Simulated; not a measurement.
# Cost and accuracy of the highest mode of the displaced atoms of H_i in Na₂WO₄ (Fd-3m)

Aim: to see which settings move the highest mode of the displaced atoms of H_i in Na₂WO₄ (Fd-3m) at charge +1, by how much and at what price.

Plane-wave PAW DFT at the zone centre of each supercell. After a relaxation a few atoms at the defect (those nearest to its light atom or its centre) are displaced, the others held, and the harmonic modes are solved. Times come from shared hosts of several kinds and count the displaced-atom runs alone. These are calculated values, not measurements.

The space group named is that of the starting entry; the relaxed host can have a higher one. Starting site of the defect: bond centre, by O. In the base set-up the atom that carries the highest mode (H) ends with O at 1.06, O at 1.51, Na at 2.17 and W at 2.37 Å as nearest neighbours. The structures are local minima reached from one kind of start; other sites or distortions can lie lower, and none is compared here.

## 1. Plane-wave cutoff

The host’s cell is kept, and all else is run anew at each cutoff; differences of energies settle sooner than total energies. 56 host atoms, PBEsol.

```csv
cutoff (eV),highest modes (cm⁻¹),highest lies on,atoms displaced,wall time × threads,note
420,"2228, 1314, 970","H57, share 0.92",5,95 s × 4,
520,"2229, 1314, 970","H57, share 0.92",5,2.1 min × 4,
700,"2230, 1314, 970","H57, share 0.92",5,2.4 min × 4,
```

Against the cutoff it is within about 10 cm⁻¹ of the last value from 420 eV on. The lowest cutoff compared, 420 eV, is off by 2 cm⁻¹.

## 2. Functional

Each functional has its own host cell and relaxed structures. 56 host atoms. r2SCAN runs at 500 eV.

```csv
functional,highest modes (cm⁻¹),highest lies on,atoms displaced,wall time × threads,note
LDA,"1893, 1370, 1025","H57, share 0.91",5,89 s × 4,
PBEsol,"2228, 1314, 970","H57, share 0.92",5,95 s × 4,
r2SCAN,"2825, 1291, 876","H57, share 0.93",5,84 s × 4,grid coarser than the program advises
```

The functionals span 932 cm⁻¹, from LDA (1893) to r2SCAN (2825).

## 3. Number of displaced atoms

A local mode needs only the atoms that take part in it. 56 host atoms, PBEsol.

```
asked for  highest modes (cm⁻¹)  highest lies on  atoms displaced  wall time × threads  note
        1       2140, 1296, 939  H57, share 1.00                1             24 s × 4      
        2       2222, 1310, 956  H57, share 0.93                2             50 s × 4      
        4       2227, 1313, 970  H57, share 0.92                4             88 s × 4      
        5       2228, 1314, 970  H57, share 0.92                5             95 s × 4      
        8       2229, 1314, 972  H57, share 0.92                8          2.9 min × 4      
       14       2230, 1314, 974  H57, share 0.92               14          5.1 min × 4
```

Against the number of displaced atoms the highest mode is within about 10 cm⁻¹ of the last value from 2 atoms on. The lower modes can settle later.

## 4. Summary of results

```
spread over the cutoffs       : 2 cm⁻¹
spread over these functionals : 932 cm⁻¹
```

**Reading.** Among the rows shown, the highest mode of the displaced atoms spans, largest first: the local or semilocal functional (932 cm⁻¹), the number of displaced atoms (90 cm⁻¹) and the cutoff (2 cm⁻¹). Each range rests on a few rows, one of which can set it, so near ranges are not ranked by this. Harmonic modes with the far atoms held. The modes aren't set against the host's spectrum here; a mode inside it is discrete only because the far atoms are held. 2 more set-ups of this series ran and are not shown (cutoff 280, cutoff 340): failed, did not pass the tests of state used here, repeated a row, stood alone in its kind, or finished and is held back. With them the ranges can be wider and the order can change.

Wall times in the study that this comes from, which may hold more runs than are used here, on shared hosts:

| run | level | formula | atoms | charge | k-mesh | cutoff | hardware | runs | wall time |
| --- | --- | --- | --- | --- | --- | --- | --- | --- | --- |
| SCF | PBEsol | Na2WO4 | 14 to 56 | 0 | 1×1×1 to 5×5×5 | 700 eV | 4 threads of Intel Xeon 6975P-C (Granite Rapids) | 3 | 1.7 to 6.5 s each |
| relaxation of atoms | PBEsol | Na2WO4; Na16HW8O32 | 56 to 57 | 0 to +1 | 1×1×1 | 700 eV | 4 threads of Intel Xeon 6975P-C (Granite Rapids) | 4 | 5.4 to 68 s each |
| write-host-input (post-processing) | PBEsol | Na2WO4 | 14 | 0 | – | – | 4 threads of Intel Xeon 6975P-C (Granite Rapids) | 1 | 0.47 s |
| SCF, from a saved state | PBEsol | Na16HW8O32 | 57 | +1 | 1×1×1 | 700 eV | 4 threads of Intel Xeon 6975P-C (Granite Rapids) | 1 | 3.9 s |
| SCF, from a saved state | PBEsol, spin-polarised | Na16HW8O32 | 57 | 0 | 1×1×1 | 700 eV | 4 threads of Intel Xeon 6975P-C (Granite Rapids) | 1 | 15 s |
| SCF and bands | PBEsol | Na2WO4 | 14 | 0 | 5×5×5 | 700 eV | 4 threads of Intel Xeon 6975P-C (Granite Rapids) | 1 | 5.6 s |
| place-levels (post-processing) | PBEsol | Na16HW8O32 | 57 | 0 | – | – | 4 threads of Intel Xeon 6975P-C (Granite Rapids) | 1 | 0.12 s |
| phonons of some atoms, from a saved state | PBEsol | Na16HW8O32 | 57 | +1 | 1×1×1 | 700 eV | 4 threads of Intel Xeon 6975P-C (Granite Rapids) | 1 | 2.4 min |
| DFPT phonons | PBEsol | Na2WO4 | 14 | 0 | 5×5×5 | 420 eV | 8 threads of Arm Neoverse V2 | 1 | 94 s |
| cell relaxation | PBEsol | Na2WO4 | 14 | 0 | 5×5×5 | 420 eV | 16 threads of Arm Neoverse N1 | 1 | 6.6 s |
| relaxation of atoms | PBEsol | Na16HW8O32; Na2WO4 | 56 to 57 | 0 to +1 | 1×1×1 | 420 eV to 520 eV | 4 threads of Intel Xeon Platinum 8488C (Sapphire Rapids) | 8 | 5 to 60 s each |
| write-host-input (post-processing) | PBEsol | Na2WO4 | 14 | 0 | – | – | 4 threads of Intel Xeon Platinum 8488C (Sapphire Rapids) | 4 | 0.45 to 0.69 s each |
| SCF, from a saved state | PBEsol | Na16HW8O32 | 57 | +1 | 1×1×1 | 420 eV to 520 eV | 4 threads of Intel Xeon Platinum 8488C (Sapphire Rapids) | 3 | 2.4 to 3.3 s each |
| SCF, from a saved state | PBEsol, spin-polarised | Na16HW8O32 | 57 | 0 | 1×1×1 | 420 eV to 520 eV | 4 threads of Intel Xeon Platinum 8488C (Sapphire Rapids) | 3 | 8.8 to 13 s each |
| SCF | PBEsol | Na2WO4 | 14 to 56 | 0 | 1×1×1 to 5×5×5 | 420 eV to 520 eV | 4 threads of Intel Xeon Platinum 8488C (Sapphire Rapids) | 5 | 1.6 to 5.6 s each |
| SCF and bands | PBEsol | Na2WO4 | 14 | 0 | 5×5×5 | 420 eV to 520 eV | 4 threads of Intel Xeon Platinum 8488C (Sapphire Rapids) | 3 | 3.8 to 4.9 s each |
| place-levels (post-processing) | PBEsol | Na16HW8O32 | 57 | 0 | – | – | 4 threads of Intel Xeon Platinum 8488C (Sapphire Rapids) | 3 | 0.14 to 0.15 s each |
| phonons of some atoms, from a saved state | PBEsol | Na16HW8O32 | 57 | +1 | 1×1×1 | 420 eV to 520 eV | 4 threads of Intel Xeon Platinum 8488C (Sapphire Rapids) | 7 | 24 s to 5.1 min each |
| SCF | PBEsol | Na2WO4 | 14 to 56 | 0 | 1×1×1 to 5×5×5 | 420 eV | 4 threads of Arm Neoverse V1 | 2 | 1.8 to 3.9 s each |
| relaxation of atoms | PBEsol | Na2WO4 | 56 | 0 | 1×1×1 | 420 eV | 4 threads of Arm Neoverse V1 | 1 | 21 s |
| cell relaxation | LDA | Na2WO4 | 14 | 0 | 5×5×5 | 420 eV | 4 threads of Intel Xeon Platinum 8488C (Sapphire Rapids) | 1 | 10 s |
| SCF | LDA | Na2WO4; Na16HW8O32 | 14 to 57 | 0 to +1 | 1×1×1 to 5×5×5 | 420 eV | 4 threads of Intel Xeon Platinum 8488C (Sapphire Rapids) | 4 | 1.3 to 4.9 s each |
| relaxation of atoms | LDA | Na2WO4; Na16HW8O32 | 56 to 57 | 0 to +1 | 1×1×1 | 420 eV | 4 threads of Intel Xeon Platinum 8488C (Sapphire Rapids) | 4 | 3.6 to 56 s each |
| write-host-input (post-processing) | LDA | Na2WO4 | 14 | 0 | – | – | 4 threads of Intel Xeon Platinum 8488C (Sapphire Rapids) | 2 | 0.46 to 0.59 s each |
| SCF | LDA, spin-polarised | Na16HW8O32 | 57 | 0 | 1×1×1 | 420 eV | 4 threads of Intel Xeon Platinum 8488C (Sapphire Rapids) | 1 | 11 s |
| SCF and bands | LDA | Na2WO4 | 14 | 0 | 5×5×5 | 420 eV | 4 threads of Intel Xeon Platinum 8488C (Sapphire Rapids) | 1 | 4.5 s |
| place-levels (post-processing) | LDA | Na16HW8O32 | 57 | 0 | – | – | 4 threads of Intel Xeon Platinum 8488C (Sapphire Rapids) | 1 | 0.15 s |
| DFPT phonons | LDA | Na2WO4 | 14 | 0 | 5×5×5 | 420 eV | 4 threads of Intel Xeon Platinum 8488C (Sapphire Rapids) | 1 | 94 s |
| phonons of some atoms, from a saved state | LDA | Na16HW8O32 | 57 | +1 | 1×1×1 | 420 eV | 4 threads of Intel Xeon Platinum 8488C (Sapphire Rapids) | 1 | 89 s |
| relaxation of atoms | r2SCAN | Na16HW8O32; Na2WO4 | 56 to 57 | 0 to +1 | 1×1×1 | 500 eV | 4 threads of AMD EPYC 9R45 (Zen 5) | 2 | 6.8 to 52 s each |
| write-host-input (post-processing) | r2SCAN | Na2WO4 | 14 | 0 | – | – | 4 threads of AMD EPYC 9R45 (Zen 5) | 2 | 0.32 to 0.39 s each |
| SCF, from a saved state | r2SCAN | Na16HW8O32 | 57 | +1 | 1×1×1 | 500 eV | 4 threads of AMD EPYC 9R45 (Zen 5) | 1 | 2.6 s |
| SCF, from a saved state | r2SCAN, spin-polarised | Na16HW8O32 | 57 | 0 | 1×1×1 | 500 eV | 4 threads of AMD EPYC 9R45 (Zen 5) | 1 | 12 s |
| SCF | r2SCAN | Na2WO4 | 56 | 0 | 1×1×1 | 500 eV | 4 threads of AMD EPYC 9R45 (Zen 5) | 1 | 4 s |
| SCF and bands | r2SCAN | Na2WO4 | 14 | 0 | 5×5×5 | 500 eV | 4 threads of AMD EPYC 9R45 (Zen 5) | 1 | 4.3 s |
| place-levels (post-processing) | r2SCAN | Na16HW8O32 | 57 | 0 | – | – | 4 threads of AMD EPYC 9R45 (Zen 5) | 1 | 0.12 s |
| DFPT phonons | PBEsol | Na2WO4 | 14 | 0 | 4×4×4 | 420 eV | 4 threads of AMD EPYC 9R45 (Zen 5) | 1 | 23 s |
| phonons of some atoms, from a saved state | r2SCAN | Na16HW8O32 | 57 | +1 | 1×1×1 | 500 eV | 4 threads of AMD EPYC 9R45 (Zen 5) | 1 | 84 s |
| cell relaxation | r2SCAN | Na2WO4 | 14 | 0 | 5×5×5 | 500 eV | 4 threads of Intel Xeon Platinum 8488C (Sapphire Rapids) | 1 | 9.4 s |
| SCF | r2SCAN | Na2WO4 | 14 to 56 | 0 | 1×1×1 to 5×5×5 | 500 eV | 4 threads of Intel Xeon Platinum 8488C (Sapphire Rapids) | 2 | 2 to 3.8 s each |
| relaxation of atoms | r2SCAN | Na2WO4 | 56 | 0 | 1×1×1 | 500 eV | 4 threads of Intel Xeon Platinum 8488C (Sapphire Rapids) | 1 | 26 s |

Each time is that of one step. Some steps read the files of earlier runs, which need not all be listed here.

[Logs are printed without paths, hosts, clocks, repeated set-up lines and the standing remarks that a program may print on its own settings, such as how far it seeks lower states.]

[Hosts, paths, dates, database ids (printed as entryN), source tags and the programs' standing remarks are cut or masked in the printed files.]
